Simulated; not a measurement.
# S_N (+1) in a 128-atom cell of BN (P6_3mc), part 2 of 2

One charge state (+1) of a substitutional impurity in BN (P6_3mc), run in a cell of 128 host atoms with 1 N taken out and 1 S put in.

Plane-wave PAW DFT, r2SCAN and PBEsol; relaxation and single points of a defect supercell at fixed charge in a uniform background.

So far: Set-up; Geometry, r2SCAN.

## 3. Single point

Level of this step: plane-wave PAW DFT, r2SCAN; single point of a charged defect supercell on the structure relaxed with r2SCAN; PAW set soft_1.

Defect states can disperse in a cell of this size, so the energy is taken again at a 2×2×2 shifted mesh, on the relaxed structure. This run also reports how far each state near the gap is spread.

The sampling is now a 2×2×2 shifted mesh.

qp1.point/input.yaml

```yaml
crystal:
  checkpoint: "../qp1.relax.run"
  host: checkpoint
total_charge: 1
basis:
  ecutwfc: 500
  xc_grid: 2
hamiltonian:
  xc: r2scan
  pseudopotentials: { kind: paw, paw: { folder: soft_1 } }
kpoints:
  mp_grid: { grid: [2, 2, 2], shift: [0.5, 0.5, 0.5] }
scf:
  occupations: { method: fermi_dirac, width: 0.01 }
  max_iter: 100
output:
  forces: true
  eigenvalues: true
  charged_corrections:
    epsilon: [4.59, 4.59, 4.76]
    static_epsilon: [6.67, 6.67, 7.23]
    defect_position: [0.552159, 0.385492, 0.5]
  eigenstates: { localisation: true }
  populations: true
  band_densities: [{ bands: [v1, v1] }, { bands: [c1, c1] }]
  write_density: true
  write_potential: true
  volumetric_format: npy
checkpoint:
  read: "../qp1.relax.run"
  write: "../qp1.point.run"
  compress: false
  write_wavefunctions: false
  write_every: 100000
```

The run is started by

```bash
$ dft run input.yaml --threads 8 --pin off --max-ram 22609MiB --backend cpu --events-out ev --progress --plain --runs-dir out
```

Numbers of over 12 decimals in the logs are rounded to 6 here.

Log:

```text
[...]
crystal.checkpoint: the structure is that of <dir>, a `relax` run, at its step 6: its result, under r2scan at a charge of 1 e; 128 atoms read, 0 with a starting moment; crystal.structure_sha256 for this input is
[...]
Crystal: 128 atoms, lattice volume = 754.123 Å³
Basis set: ecut = 500 eV, 19137 PW (Γ), exchange–correlation on 180×180×144 points (8 copies of the dense FFT grid, shifted against one another)
Bands: 384, of which v1, the nominal top of the filled ones, is band 256 counted from 1 (255 counted from 0)
Symmetry: 1 space group operations
[...]
k-points: 4 of 8 (time reversal used)
[...]
SCF iter   6: F=-35342.740761 eV  HF=-35342.740761 eV  |F-HF|=7.64e-10  |Δ(HF+E_count)|=   4.14e-8  Δρ=8.29e-7  dr2=3.32e-9  dr2_τ=6.91e-10  ethr=1.07e-11  ⟨swp⟩=6.0  Hψ=7962  notcnv=0
SCF 1 converged in 6 iterations: F = -35342.740761 eV  dr2 = 3.32e-9
[...]
SCF converged after 6 iterations
Free energy (F): -35342.740761 eV
[...]
Internal energy: -35342.740761 eV  (E = F + TS)
E sigma→0 (E₀):  -35342.740761 eV
Fermi energy:    14.148112 eV
[...]
--- Forces (eV/Å), atoms counted from 1 ---
  atom   1  B      0.03579444    -0.02057056    -0.01441479
  atom   2  B      0.05509839    -0.00617028    -0.03726122
  [... 1 atom left out ...]
  atom   4  B      0.02788080    -0.02842261    -0.02123665
  [... 10 atoms left out ...]
  atom  15  N     -0.05391711     0.04026502     0.00552903
  [... 8 atoms left out ...]
  atom  24  B     -0.03785842     0.02539581    -0.01362032
  [... 52 atoms left out ...]
  atom  77  N     -0.04336337     0.03389463     0.03538634
  [... 4 atoms left out ...]
  atom  82  B      0.05787054    -0.03353351    -0.00829881
  [... 11 atoms left out ...]
  atom  94  S      0.00456750    -0.00098092     0.00003195
  [... 1 atom left out ...]
  atom  96  N     -0.04827496     0.01908507     0.03656706
  [... 14 atoms left out ...]
  atom 111  N     -0.05868199     0.02692158     0.00643914
  [... 1 atom left out ...]
  atom 113  B      0.03239052    -0.00698566    -0.02721707
  [... 11 atoms left out ...]
  atom 125  N     -0.03691960     0.06522403     0.03842419
  [... 3 atoms left out ...]
  max |Σ_I F_I| component: 4.17e-3 eV/Å
[...]
F Makov-Payne    = n/a  (the rows are of the electrons' constant alone; dft place-levels tells what screens the charge)
[...]
--- Band table (eV) ---
[...]
[... further k-points left out ...]
--- Löwdin populations: 128 sites ---
  site symbol       q [e]
     0      B      2.6423
     1      B      2.6464
  [... 1 atom left out ...]
     3      B      2.8439
  [... 10 atoms left out ...]
    14      N      5.3138
  [... 8 atoms left out ...]
    23      B      2.8381
  [... 52 atoms left out ...]
    76      N      5.3137
  [... 4 atoms left out ...]
    81      B      2.8427
  [... 11 atoms left out ...]
    93      S      5.0951
  [... 1 atom left out ...]
    95      N      5.3137
  [... 14 atoms left out ...]
   110      N      5.3139
  [... 1 atom left out ...]
   112      B      2.8438
  [... 11 atoms left out ...]
   124      N      5.3134
  [... 3 atoms left out ...]
  spilling = 0.004078 (of n_electrons = 512.000000)
--- Band densities, each state counted as filled ---
  window                                       electrons  max residual (eV)  cut levels
  bands: [v1, v1]                               2.000000             3.3e-9           0
  bands: [c1, c1]                               2.000000             2.7e-4           0
```

Wall time 2.1 min (8 threads of Arm Neoverse V2, shared host); peak memory 7 GiB; 16 min of CPU time.

In the SCF lines HF is the Harris–Foulkes energy and dr2 the Hartree energy of the density residual, in eV; the loop may stop once dr2 is under the threshold and the program's other checks hold. Hψ counts applications of the Hamiltonian.

Under r2SCAN at a 2×2×2 shifted mesh the largest force component on this structure is 0.08 eV/Å.

From eigenstates.tsv, first k-point; energies on the run's zero. The participation number counts the atoms that a state is spread over, of 128; bands count from 0.

```csv
spin,band,energy (eV),occupation,participation,largest share on,share
both,250,10.075,2.00,74.2,N57,0.03
both,251,10.139,2.00,70.5,N109,0.03
both,252,10.480,2.00,88.0,N48,0.02
both,253,10.497,2.00,89.1,S94,0.02
both,254,10.851,2.00,67.4,N60,0.03
both,255,10.921,2.00,65.8,N121,0.02
both,256,17.206,0.00,18.6,S94,0.19
both,257,17.299,0.00,23.0,S94,0.16
both,258,17.828,0.00,28.1,S94,0.13
both,259,18.065,0.00,29.4,S94,0.14
both,260,18.217,0.00,43.1,S94,0.11
```

Under r2SCAN at the first k-point of a 2×2×2 shifted mesh, the highest filled state is spread over 66 of 128 atoms, and the lowest empty one, 6.28 eV above it, is spread over 19 of 128 atoms.

Löwdin populations of the atoms near the centre, and their excess over far atoms of the same element, which can also hold differences between inequivalent host sites (the log counts sites from 0):

```csv
atom,distance from the centre (Å),electrons,excess
S94,0.01,5.095,-
B113,1.78,2.844,0.202
B4,1.78,2.844,0.202
B82,1.78,2.843,0.201
B24,1.80,2.838,0.197
N111,2.58,5.314,-0.002
N96,2.58,5.314,-0.002
N77,2.58,5.314,-0.002
```

Smooth density of the highest filled band in the ab plane at fractional z = 0.500, through the centre, with atoms of B and N and S within 0.45 Å of it.

Values in units of 1e-2 Å⁻³, 13 rows by 16 columns, each cell a mean:
```
0.4 0.1 0.0 1.1 1.2 0.1 0.0 0.0 0.5 0.1 0.0 1.0 1.2 0.1 0.0 0.0
0.9 1.4 0.2 0.1 1.0 0.2 0.0 0.1 1.1 1.5 0.3 0.1 0.9 0.2 0.0 0.1
0.1 0.2 0.1 0.0 0.0 0.0 0.1 0.1 0.1 0.2 0.1 0.1 0.0 0.0 0.1 0.1
0.8 0.1 0.0 0.0 0.2 0.1 0.0 0.8 0.8 0.0 0.0 0.0 0.2 0.1 0.0 0.9
1.3 0.3 0.0 0.1 1.1 0.9 0.1 0.2 1.2 0.2 0.0 0.1 1.4 1.2 0.2 0.2
0.0 0.0 0.0 0.1 0.1 0.5 0.1 0.0 0.0 0.0 0.1 0.1 0.2 0.7 0.2 0.1
0.1 0.0 0.0 0.5 0.5 0.0 0.0 0.0 0.2 0.1 0.0 0.7 0.6 0.0 0.0 0.0
1.3 0.6 0.1 0.5 1.3 0.2 0.0 0.2 0.9 0.4 0.2 0.8 1.8 0.5 0.0 0.1
0.2 1.2 0.3 0.1 0.1 0.0 0.0 0.1 0.2 1.2 0.5 0.1 0.1 0.0 0.0 0.1
0.3 0.0 0.0 0.0 0.0 0.0 0.1 0.3 0.1 0.1 0.0 0.1 0.0 0.0 0.0 0.5
1.9 0.3 0.0 0.1 1.0 0.2 0.0 0.8 1.1 0.1 0.0 0.1 1.2 0.3 0.1 1.1
0.5 0.1 0.0 0.1 0.6 1.5 0.3 0.0 0.4 0.1 0.0 0.1 0.7 1.9 0.4 0.0
0.0 0.0 0.0 0.2 0.1 0.1 0.1 0.0 0.0 0.0 0.1 0.2 0.1 0.1 0.1 0.1
```
Columns run along a (12.2 Å), rows up along b (12.2 Å). Atoms in or near the plane, at fractional coordinates: B at (0.17, 0.33), B at (0.42, 0.08), B at (0.21, 0.04), B at (0.44, 0.28), N at (0.01, 0.18), N at (0.26, 0.43), N at (0.05, 0.39), N at (0.30, 0.13), B at (0.17, 0.83), B at (0.42, 0.58), B at (0.21, 0.54), B at (0.46, 0.79), N at (0.01, 0.68), N at (0.26, 0.93) and more.

Smooth density of the lowest empty band in the ab plane at fractional z = 0.500, through the centre, with atoms of B and N and S within 0.45 Å of it.

Ten steps, logarithmic in the rise over the least value, from '0' (0.00 Å⁻³) to '9' (0.12 Å⁻³), each cell a mean:
```
1221000000000110001100000010001100
1221000111001111000000011110011110
1221010011000111111000111110001111
0121000111100011100100111211000110
1110001111110001011000012222211111
1100000001110000111000000122210001
0000010000000000000001110011100000
1000111100000011211012221000000111
2100111122100111001012333211012100
2100011110100011111002344111002112
2211001001000011112101354332000122
1221000011001222111210114431000001
0110001101013455542211101211222100
0000012333224678997334542223333321
2111123212114679997457872341123322
0110011012102578756647975654101221
1110001122210255357625657765310111
1000000012221012344302214554310001
0100111000100002453111211232100000
2101222111100013564222221111100112
2100122212210111343001222222201112
2210012201210113443100122012201112
3321012101100113333210011122111122
3332100010000000122210001111001012
```
Columns run along a (12.2 Å), rows up along b (12.2 Å). Atoms in or near the plane, at fractional coordinates: B at (0.17, 0.33), B at (0.42, 0.08), B at (0.21, 0.04), B at (0.44, 0.28), N at (0.01, 0.18), N at (0.26, 0.43), N at (0.05, 0.39), N at (0.30, 0.13), B at (0.17, 0.83), B at (0.42, 0.58), B at (0.21, 0.54), B at (0.46, 0.79), N at (0.01, 0.68), N at (0.26, 0.93) and more.

Electrostatic potential energy in the ab plane at fractional z = 0.500, through the centre, with atoms of B and N and S within 0.45 Å of it. With pseudopotentials it is smooth inside the atoms' cores, unlike the true potential.

Ten even steps from '0' (-38 eV) to '9' (14 eV), each cell a mean:
```
9999998744799999999999987447999999
8547999500389999985479995003899999
4003766633799999940047666337999999
6336411489999986663364115899999866
5898523699999841158985226999998411
6999988999999852369999889999998523
4589999999999998545899999999999885
0169999996458997201699999964589972
3589999971016756535899999710167665
9999987665356212799999875643562127
9999962127997324899999621279973248
9999973248999889999999732489998899
9999998744799999998889987546999999
8447999500389999852248995002899999
4003766633799999722226776336999999
6346411589999987742246312799999866
5898522699999732377787313799998411
6999988999999621379999878999998523
4589999999999876546999999999999985
0169999996468997201799999964589972
3589999971016766424899999720167665
9999997664356213789999976643562127
9999962137997324899999621379973248
9999973248999878999999732489998889
```
Columns run along a (12.2 Å; values clipped at the 3rd and 97th percentile), rows up along b (12.2 Å). Atoms in or near the plane, at fractional coordinates: B at (0.17, 0.33), B at (0.42, 0.08), B at (0.21, 0.04), B at (0.44, 0.28), N at (0.01, 0.18), N at (0.26, 0.43), N at (0.05, 0.39), N at (0.30, 0.13), B at (0.17, 0.83), B at (0.42, 0.58), B at (0.21, 0.54), B at (0.46, 0.79), N at (0.01, 0.68), N at (0.26, 0.93) and more.

## 4. Single point, PBEsol

PBEsol on the same structure is run to see how far the result rests on the functional, though not on the errors that semilocal functionals share; the sampling changes too, to one point at (¼, ¼, ¼), so differences hold both changes. This run also reports how far each state near the gap is spread.

The sampling is now one point at (¼, ¼, ¼).

qp1.pbesol/input.yaml

```yaml
crystal:
  checkpoint: "../qp1.relax.run"
  host: checkpoint
total_charge: 1
basis:
  ecutwfc: 420
  xc_grid: 2
hamiltonian:
  xc: pbesol
  pseudopotentials: { kind: paw, paw: { folder: soft_1 }, xc_functional: pbe }
kpoints:
  mp_grid: { grid: [1, 1, 1], shift: [0.25, 0.25, 0.25] }
scf:
  occupations: { method: fermi_dirac, width: 0.01 }
  max_iter: 100
output:
  forces: true
  eigenvalues: true
  charged_corrections:
    epsilon: [4.59, 4.59, 4.76]
    static_epsilon: [6.67, 6.67, 7.23]
    defect_position: [0.552159, 0.385492, 0.5]
  eigenstates: { localisation: true }
  populations: true
  band_densities: [{ bands: [v1, v1] }, { bands: [c1, c1] }]
  write_density: true
  write_potential: true
  volumetric_format: npy
  elf: true
checkpoint:
  write: "../qp1.pbesol.run"
  compress: false
  write_wavefunctions: false
  write_every: 100000
```

Log:

```text
[...]
Crystal: 128 atoms, lattice volume = 754.123 Å³
Basis set: ecut = 420 eV, 14717 PW (Γ), exchange–correlation on 180×180×144 points (8 copies of the dense FFT grid, shifted against one another)
Bands: 384, of which v1, the nominal top of the filled ones, is band 256 counted from 1 (255 counted from 0)
Symmetry: 1 space group operations
[...]
k-points: 1
[...]
SCF iter   1: F=—  HF=-34721.085079 eV  |F-HF|=—  |Δ(HF+E_count)|=         —  Δρ=1.42e-1  dr2=1.23e2  ethr=3.10e-3  ⟨swp⟩=6.0  Hψ=1488  notcnv=0  defer=105
[...]
SCF iter   9: F=-34678.800318 eV  HF=-34678.800318 eV  |F-HF|=3.76e-9  |Δ(HF+E_count)|=   8.98e-8  Δρ=1.12e-6  dr2=7.25e-9  ethr=1.95e-11  ⟨swp⟩=22.0  Hψ=3476  notcnv=0
SCF 1 converged in 9 iterations: F = -34678.800318 eV  dr2 = 7.25e-9
[...]
SCF converged after 9 iterations
Free energy (F): -34678.800318 eV
[...]
[... 3 atoms left out ...]
  max |Σ_I F_I| component: 3.63e-5 eV/Å
[...]
--- Band table (eV) ---
[...]
--- Löwdin populations: 128 sites ---
  site symbol       q [e]
     0      B      2.7037
     1      B      2.7082
  [... 1 atom left out ...]
     3      B      2.8974
[...]
14      N      5.2571
[...]
23      B      2.8927
[...]
76      N      5.2558
[...]
81      B      2.8957
  [... 11 atoms left out ...]
    93      S      5.0673
  [... 1 atom left out ...]
    95      N      5.2558
  [... 14 atoms left out ...]
   110      N      5.2571
  [... 1 atom left out ...]
   112      B      2.8973
  [... 11 atoms left out ...]
   124      N      5.2556
  [... 3 atoms left out ...]
  spilling = 0.003638 (of n_electrons = 512.000000)
--- Band densities, each state counted as filled ---
  window                                       electrons  max residual (eV)  cut levels
  bands: [v1, v1]                               2.000000            9.1e-10           0
  bands: [c1, c1]                               2.000000             3.5e-4           0
[key lines of the parts left out:]
Fermi energy:    13.855983 eV
```

Wall time 21 s (8 threads); peak memory 2 GiB; 2.6 min of CPU time.

Under PBEsol at one point at (¼, ¼, ¼) the largest force component on this structure is 0.10 eV/Å.

Under PBEsol at one point at (¼, ¼, ¼), the highest filled state is spread over 66 of 128 atoms, and the lowest empty one, 5.62 eV above it, is spread over 24 of 128 atoms.

Smooth density of the highest filled band in the ab plane at fractional z = 0.500, through the centre, with atoms of B and N and S within 0.45 Å of it.

Values in units of 1e-3 Å⁻³, 13 rows by 16 columns, each cell a mean:
```
 0.1  0.1  0.0  0.0  0.1  0.0  0.0  0.0  0.1  0.0  0.0  0.0  2.1  0.1  0.0  0.0
 1.6  0.9  0.0  0.0  0.0  0.0  0.0  0.0  0.6  0.5  0.1  0.2  0.3  0.0  0.0  0.0
 0.1  0.0  0.0  0.0  0.0  0.0  0.0  0.3  0.0  0.0  0.3  0.1  0.0  0.0  0.0  0.3
 0.0  0.0  0.0  0.0  0.0  0.0  0.0  0.2  0.8  0.1  0.0  0.0  0.0  0.0  0.0  0.0
 0.1  0.0  0.0  0.0  0.6  0.4  0.0  0.2  2.1  0.1  0.0  0.0  1.0  0.7  0.0  0.0
 0.0  0.0  0.0  0.2  0.1  0.0  0.4  0.1  0.0  0.0  0.0  0.4  0.1  0.1  0.0  0.0
 0.0  0.0  0.0  0.1  0.1  0.0  0.0  0.0  0.0  0.0  0.0  0.1  0.0  0.0  0.0  0.0
 0.7  0.4  0.0  0.2  1.9  0.1  0.0  0.0 -0.6 -0.5  0.0  0.0  0.1  0.0  0.0  0.0
 0.2  0.1  0.6  0.2  0.0  0.0  0.0  0.0 -0.3 -0.3  0.0  0.0  0.0  0.0  0.0  0.1
 0.1  0.0  0.0  0.0  0.0  0.0  0.1  0.3  0.0  0.0  0.0  0.0  0.0  0.0  0.0  0.2
 2.8  0.1  0.0  0.0  0.3  0.2  0.0  0.0  0.1  0.0  0.0  0.0  0.2  0.1  0.0  0.0
 0.2  0.0  0.0  0.0  0.9  0.5  0.0  0.0  0.0  0.0  0.0  0.0  0.5  0.3  0.5  0.2
 0.0  0.0  0.0  0.4  0.0  0.0  0.0  0.0  0.0  0.0  0.0  0.3  0.0  0.0  0.2  0.0
```
Columns run along a (12.2 Å), rows up along b (12.2 Å). Atoms in or near the plane, at fractional coordinates: B at (0.17, 0.33), B at (0.42, 0.08), B at (0.21, 0.04), B at (0.44, 0.28), N at (0.01, 0.18), N at (0.26, 0.43), N at (0.05, 0.39), N at (0.30, 0.13), B at (0.17, 0.83), B at (0.42, 0.58), B at (0.21, 0.54), B at (0.46, 0.79), N at (0.01, 0.68), N at (0.26, 0.93) and more.

From the caveats of place-levels on the r2SCAN run of this state at a 2×2×2 shifted mesh, each cut to its opening words:

- charge +1: it parts from the run at its places by a charge that spreads by about 1.3 Å along one vector (0.9 Å or more is wide), by its potential at epsilon [4.59, 4.59, [...]

## 5. Outcome

```
charge                                                                     : +1
total moment                                                               : none, the run has no spin polarisation
energy gained in the first finished relaxation of this state as set up     : 12.18 eV, from the randomly displaced start
largest displacement from the ideal sites (r2SCAN)                         : 0.23 Å
neighbours of S94 (r2SCAN)                                                 : B 1.78, B 1.78, B 1.78, B 1.79, N 2.58, N 2.58, N 2.58, N 2.58, N 2.59, N 2.59, N 2.61, N 2.61, N 2.61, N 2.61 Å
move of S94 off its site                                                   : 0.01 Å
highest filled state at the first k-point (r2SCAN, 2×2×2 shifted mesh)     : spread over 66 of 128 atoms
lowest empty state at the first k-point (r2SCAN, 2×2×2 shifted mesh)       : 6.28 eV above it, spread over 19 of 128 atoms
highest filled state at the first k-point (PBEsol, one point at (¼, ¼, ¼)) : spread over 66 of 128 atoms
lowest empty state at the first k-point (PBEsol, one point at (¼, ¼, ¼))   : 5.62 eV above it, spread over 24 of 128 atoms
```

**Reading.** At charge +1 the cell relaxes by 12.18 eV from its start (a figure that depends in part on that start) in its first finished relaxation; after the last one (r2SCAN) atoms stand up to 0.23 Å from the ideal sites; at the first k-point (r2SCAN, 2×2×2 shifted mesh) the highest filled state is spread over 66 of 128 atoms and the lowest empty one lies 6.28 eV above it. place-levels (r2SCAN) holds charge +1 at 0 μB, and puts (+1/0) at 5.35 eV (no change of the lowest state) above the valence top, with a gap of 5.72 eV. The energy fell by 12.175 eV from the randomly displaced start; against the sites as typed, B24 ends farthest off, by 0.23 Å, once the mean shift is taken out. Against a neutral run at the same places, place-levels reads the difference in charge as wide (1.29 Å where it is widest against the cell, wide from 0.88 Å); the carrier so read can be that of either run. Keep in mind (r2SCAN results): r2SCAN makes the gap too small and tends to spread out bound carriers.

[Logs are printed without paths, hosts, clocks, repeated set-up lines and the standing remarks that a program may print on its own settings, such as how far it seeks lower states.]

[Hosts, paths, dates, database ids (printed as entryN), source tags and the programs' standing remarks are cut or masked in the printed files.]

[A defect's name tells the site on which it was built; relaxed atoms can leave that site.]

[For some hosts the program warned that the k-mesh of the response run may be too coarse for force constants and the static dielectric constant; such warnings are not shown here.]
